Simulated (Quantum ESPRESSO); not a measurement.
Entries from a set of simulations; values are calculated unless marked as measured.

## CsBr (Pm-3m): from the cell to the phonon bands

It takes space group Pm-3m (No. 221, cubic). The conventional cell has a = 4.387 Å, b = 4.387 Å, c = 4.387 Å, α = 90.00°, β = 90.00°, γ = 90.00°. Cs has 8 Br at 3.80 Å nearest. Br has 8 Cs at 3.80 Å nearest. Farther neighbours and most contacts between anions are not listed.

```yaml
method: DFT PBE, scalar-relativistic, plane waves, PseudoDojo norm-conserving pseudopotentials
program: Quantum ESPRESSO 7.5
settings_of_one_run: cutoff 55 Ry, 8×8×8 k-mesh, fixed occupations, response threshold 1.00e-18, field response on, 4×4×4 q-mesh
notes: The database entry behind the starting cell differs from later determinations by our own check (0.1 to 0.3 % short, probably kX units). These are harmonic frequencies at zero temperature: anharmonic shifts and linewidths and thermal expansion are left out. Spin-orbit coupling is left out, which can matter for the heavy elements here.
space_group_after_relaxation: Pm-3m
volume_per_atom: 42.2 Å³
gap_on_the_k_mesh: 4.26 eV
highest_optical_zone_centre_mode_no_lo_to_term: 55.1 cm⁻¹
highest_mode_moved_by_the_lo_to_term: 99.8 cm⁻¹
mean_high_frequency_dielectric_constant: 2.94
largest_born_charge_in_size_third_of_the_trace: 1.32 e
mean_static_dielectric_constant: 9.61
q_mesh: 4×4×4
lowest_mode_on_the_q_mesh_acoustic_ones_at_the_zone_centre_apart: 18.9 cm⁻¹
zero_point_energy_per_atom: 9.71 meV
heat_capacity_at_300_k: 24.8 J/(mol atoms K)
vibrational_entropy_at_300_k: 61.0 J/(mol atoms K)
imaginary_modes_on_the_q_mesh: none
```

CsBr (Pm-3m) is dynamically stable on the 4×4×4 mesh; its spectrum reaches 100 cm⁻¹. At the PBE level the optical modes of CsBr (Pm-3m) at the zone centre (no LO-TO term) lie at 55 cm⁻¹.

Measured cost of this study's runs, whether or not they are used above (PBE, CsBr, 2 atoms), on shared hosts:

| program | run | k-mesh | cutoff | q-mesh | hardware | runs | wall time |
| --- | --- | --- | --- | --- | --- | --- | --- |
| Quantum ESPRESSO's pw.x | SCF | 4×4×4 | 55 Ry | – | 4 MPI ranks of Arm Neoverse V2 | 1 | 2.5 s |
| Quantum ESPRESSO's pw.x | cell relaxation | 6×6×6 | 66 Ry | – | 4 MPI ranks of Arm Neoverse V2 | 1 | 41 s |
| Quantum ESPRESSO's pw.x | SCF | 8×8×8 | 55 Ry | – | 4 MPI ranks of Arm Neoverse V2 | 4 | 7.1 to 12 s each |
| Quantum ESPRESSO's ph.x | phonons by linear response | 8×8×8 | 55 Ry | 4×4×4 | 4 MPI ranks of Arm Neoverse V2 | 1 | 34 min |
| Quantum ESPRESSO's q2r.x | real-space force constants | 8×8×8 | 55 Ry | 4×4×4 | 1 thread of Arm Neoverse V2 | 1 | 0.51 s |
| Quantum ESPRESSO's matdyn.x | phonon dispersion | 8×8×8 | 55 Ry | 4×4×4 | 1 thread of Arm Neoverse V2 | 2 | 0.5 to 0.52 s each |
| Quantum ESPRESSO's matdyn.x | phonon density of states | 8×8×8 | 55 Ry | 4×4×4 | 1 thread of Arm Neoverse V2 | 1 | 1.2 s |
| Quantum ESPRESSO's dynmat.x | zone-centre modes, IR and Raman | 8×8×8 | 55 Ry | – | 1 thread of Arm Neoverse V2 | 2 | 0.45 s each |
| Quantum ESPRESSO's dynmat.x | zone-centre modes, IR and Raman (altered settings) | 8×8×8 | 55 Ry | – | 1 thread of Arm Neoverse V2 | 1 | 0.45 s |
| Quantum ESPRESSO's ph.x | phonons by linear response | 8×8×8 | 55 Ry | – | 4 MPI ranks of Arm Neoverse V2 | 2 | 92 to 93 s each |

Each time is that of one step. Some steps read the files of earlier runs, which need not all be listed here.

[Host names and launcher messages were left out of these logs when they were recorded.]

[Logs are printed without paths, hosts, clocks, repeated set-up lines and the standing remarks that a program may print on its own settings, such as how far it seeks lower states.]

[Hosts, paths, dates, database ids (printed as entryN), source tags and the programs' standing remarks are cut or masked in the printed files.]
